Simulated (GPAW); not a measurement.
# ZnO (zincite): what the settings do to the optical spectrum, part 2 of 2

Aim: to see which settings the spectrum of ZnO (zincite) depends on, and what each costs.

GPAW 26.7.0; DFT, PBE, plane-wave PAW (GPAW data sets), scalar-relativistic, RPA, optical limit.

So far. Step 5 (Local-field cutoff, 130 eV): ε∞ along z goes from 6.66 to 6.53, at about the same cost with the bands' step included (this step alone took 29 s, against 21 s). The two runs hold different numbers of directions, so their times don't compare closely. Step 6 (Fewer bands): ε∞ along x goes from 6.33 to 6.04, at about the same cost with the bands' step included (this step alone took 9.1 s, against 21 s). The two runs hold different numbers of directions, so their times don't compare closely.

**8. Scissors of 2 eV (continued)**

The Im ε has structure finer than the step of the table below, so its rows give means over 0.5 eV, whole bins alone (the curve runs from 0 to 25.0 eV). Peaks (eV: height): base run 0.65: 2.89, 1.31: 2.54, 1.80: 2.65, 3.51: 2.17, 4.61: 2.05, 6.99: 2.99, 10.52: 3.99; scissors of 2 eV 2.62: 2.91, 3.34: 2.57, 3.81: 2.67, 5.51: 2.18, 6.60: 2.05, 8.96: 3.00, 12.50: 3.99.

The runs together. Im ε against photon energy; means over each step:

```csv
photon energy (eV),base run,scissors of 2 eV
0.5,1.61,0.0181
1.0,1.32,0.0422
1.5,2.03,0.0876
2.0,1.91,0.241
2.5,1.86,1.70
3.0,1.53,1.38
3.5,1.86,2.06
4.0,1.44,1.93
4.5,1.86,1.88
5.0,1.68,1.54
5.5,1.97,1.87
6.0,2.47,1.45
6.5,2.60,1.87
7.0,2.73,1.69
7.5,2.26,1.98
8.0,2.03,2.47
8.5,2.00,2.60
9.0,2.12,2.73
9.5,2.68,2.28
10.0,3.48,2.03
10.5,3.90,2.01
11.0,3.54,2.13
11.5,3.00,2.70
12.0,3.16,3.48
12.5,2.97,3.91
13.0,2.95,3.54
13.5,2.91,3.02
14.0,2.89,3.16
14.5,2.48,2.98
15.0,1.93,2.96
15.5,1.43,2.93
16.0,1.32,2.90
16.5,1.15,2.49
17.0,0.999,1.94
17.5,0.995,1.45
18.0,0.946,1.33
18.5,0.897,1.16
19.0,0.711,1.01
19.5,0.562,1.00
20.0,0.542,0.954
20.5,0.484,0.903
21.0,0.504,0.718
21.5,0.463,0.568
22.0,0.479,0.546
22.5,0.448,0.488
23.0,0.424,0.508
23.5,0.403,0.468
24.0,0.368,0.481
24.5,0.362,0.452
```

ε∞ along x goes from 6.33 to 4.14, at about the same cost with the bands' step included (this step alone took 19 s, against 21 s). The two runs hold different numbers of directions, so their times don't compare closely.

**9. ALDA kernel**

ALDA on top of RPA lets exchange and correlation respond too.

This step: DFT, PBE, plane-wave PAW (GPAW data sets), scalar-relativistic, linear-response TDDFT with the ALDA kernel, optical limit (GPAW 26.7.0).

df.py reads:

```python
from gpaw.response.df import DielectricFunction

df = DielectricFunction('full.gpw', frequencies={'type': 'nonlinear', 'domega0': 0.03, 'omega2': 8},
                        ecut=30,
                        eta=0.15,
                        nbands=38,
                        txt='df.txt')
for direction in ['x']:
    df.get_dielectric_function(xc='ALDA', direction=direction, filename=f'df_{direction}.csv')
```

The run is started by

```
$ OMP_NUM_THREADS=1 python df.py
```

Numbers of over 12 decimals in the logs are rounded to 6 here.

The program printed:

```text
Using integrator: PointIntegrator
NonLinearFrequencyDescriptor(from 0.000 to 49.845 eV, 465 points)
Nonperiodic BCs:  [False False False]
Using integrator: PointIntegrator
NonLinearFrequencyDescriptor(from 0.000 to 49.845 eV, 465 points)
Nonperiodic BCs:  [False False False]

Calculating chi0 body with:
    Ground state adapter containing:
    Number of spins: 1
    Number of kpoints: 864
    Number of irreducible kpoints: 242
    Number of completely occupied states: 18
    Number of partially occupied states: 18

    Linear response parametrization:
    q_c: [0.0, 0.0, 0.0]
[...]
Calculating chi0 optical extensions with:
    Ground state adapter containing:
    Number of spins: 1
    Number of kpoints: 864
    Number of irreducible kpoints: 242
    Number of completely occupied states: 18
    Number of partially occupied states: 18

    Linear response parametrization:
    Number of frequency points: 465
    Planewave cutoff: 30.0
    Number of bands: 38
    Number of planewaves: 23
    Broadening (eta): 0.15
Integrating chi0 head and wings.

Symmetries of q_c:
    Direct symmetries (Uq -> q): 2
    Indirect symmetries (TUq -> q): 2
In total 4 allowed symmetries.

242 groups of equivalent kpoints. 71.990741% reduction.

Integral kind: spectral function wings
```

It took 20 s on 1 thread of Arm Neoverse V2, shared host; peak memory 0.34 GiB.

Numbers from this step:

```
electronic dielectric constant ε∞ along x : 6.383
```

The Im ε has structure finer than the step of the table below, so its rows give means over 0.5 eV, whole bins alone (the curve runs from 0 to 25.0 eV). Peaks (eV: height): base run 0.65: 2.89, 1.31: 2.54, 1.80: 2.65, 3.51: 2.17, 4.61: 2.05, 6.99: 2.99, 10.52: 3.99; ALDA kernel 0.65: 2.88, 1.31: 2.52, 1.80: 2.63, 3.51: 2.15, 4.61: 2.03, 6.99: 3.06, 10.52: 4.24.

The runs together. Im ε against photon energy; means over each step:

```csv
photon energy (eV),base run,ALDA kernel
0.5,1.61,1.61
1.0,1.32,1.32
1.5,2.03,2.01
2.0,1.91,1.90
2.5,1.86,1.85
3.0,1.53,1.51
3.5,1.86,1.84
4.0,1.44,1.43
4.5,1.86,1.85
5.0,1.68,1.67
5.5,1.97,1.98
6.0,2.47,2.48
6.5,2.60,2.63
7.0,2.73,2.79
7.5,2.26,2.34
8.0,2.03,2.12
8.5,2.00,2.12
9.0,2.12,2.28
9.5,2.68,2.88
10.0,3.48,3.72
10.5,3.90,4.13
11.0,3.54,3.73
11.5,3.00,3.18
12.0,3.16,3.35
12.5,2.97,3.18
13.0,2.95,3.15
13.5,2.91,3.09
14.0,2.89,2.99
14.5,2.48,2.48
15.0,1.93,1.89
15.5,1.43,1.39
16.0,1.32,1.29
16.5,1.15,1.13
17.0,0.999,0.978
17.5,0.995,0.983
18.0,0.946,0.924
18.5,0.897,0.871
19.0,0.711,0.680
19.5,0.562,0.547
20.0,0.542,0.530
20.5,0.484,0.474
21.0,0.504,0.497
21.5,0.463,0.458
22.0,0.479,0.475
22.5,0.448,0.444
23.0,0.424,0.420
23.5,0.403,0.401
24.0,0.368,0.367
24.5,0.362,0.364
```

ε∞ along x goes from 6.33 to 6.38, at about the same cost with the bands' step included (this step alone took 20 s, against 21 s). The two runs hold different numbers of directions, so their times don't compare closely.

**10. Cost and result**

Missteps, static runs and runs along another axis are left out of this table.

Times include the step that made the bands; memory is that of the last step alone.

Times are for 1 thread of Arm Neoverse V2, shared host. The series side by side:

```csv
no.,run,electronic dielectric constant ε∞ along x,time,memory (GiB)
1,"dielectric function, RPA",6.335,4.4 min,0.25
2,fewer bands,6.037,4.2 min,0.25
3,scissors of 2 eV,4.137,4.4 min,0.25
4,ALDA kernel,6.383,4.4 min,0.34
```

**11. What came out**

| Quantity | Value |
| --- | --- |
| electronic dielectric constant ε∞, mean over x, y and z (by symmetry where fewer were run) (RPA) | 6.44 |

**Reading.** ε∞, missteps apart, moves most in “scissors of 2 eV, E ∥ x” (-35 %), “fewer bands, E ∥ x” (-5 %) and “local-field cutoff, 130 eV, E ∥ z” (-2 %). It changes by under 1 % in “ALDA kernel, E ∥ x”. On the mesh the gap is 0.64 eV and the least direct gap 0.64 eV. Across the runs of step 10 the electronic dielectric constant ε∞ along x runs from 4.14 (scissors of 2 eV) to 6.38 (ALDA kernel). In the base spectrum excitons and phonon-assisted transitions are missing; PBE gaps are as a rule too small, which pulls the onset down and ε∞ up. In this version of GPAW the matrix elements of the optical limit are incomplete, which can lower ε − 1 by up to a tenth where first-row anions or d states rule, and shift it by more in d metals. In the base run the sum runs over mesh points 0.20 Å⁻¹ apart with no interpolation, so peaks are partly noise of the mesh; over so small a direct gap single mesh points weigh heavily, so ε∞, n and their changes from run to run can be far off. Besides steps told in other documents, this task had 1 run with a known fault of program or setting; those not told in a step above aren't shown.

[Machine, clock and banner lines and Python warnings are left out of the logs.]

[Logs are printed without paths, hosts, clocks, repeated set-up lines and the standing remarks that a program may print on its own settings, such as how far it seeks lower states.]

[Hosts, paths, dates, database ids (printed as entryN), source tags and the programs' standing remarks are cut or masked in the printed files.]
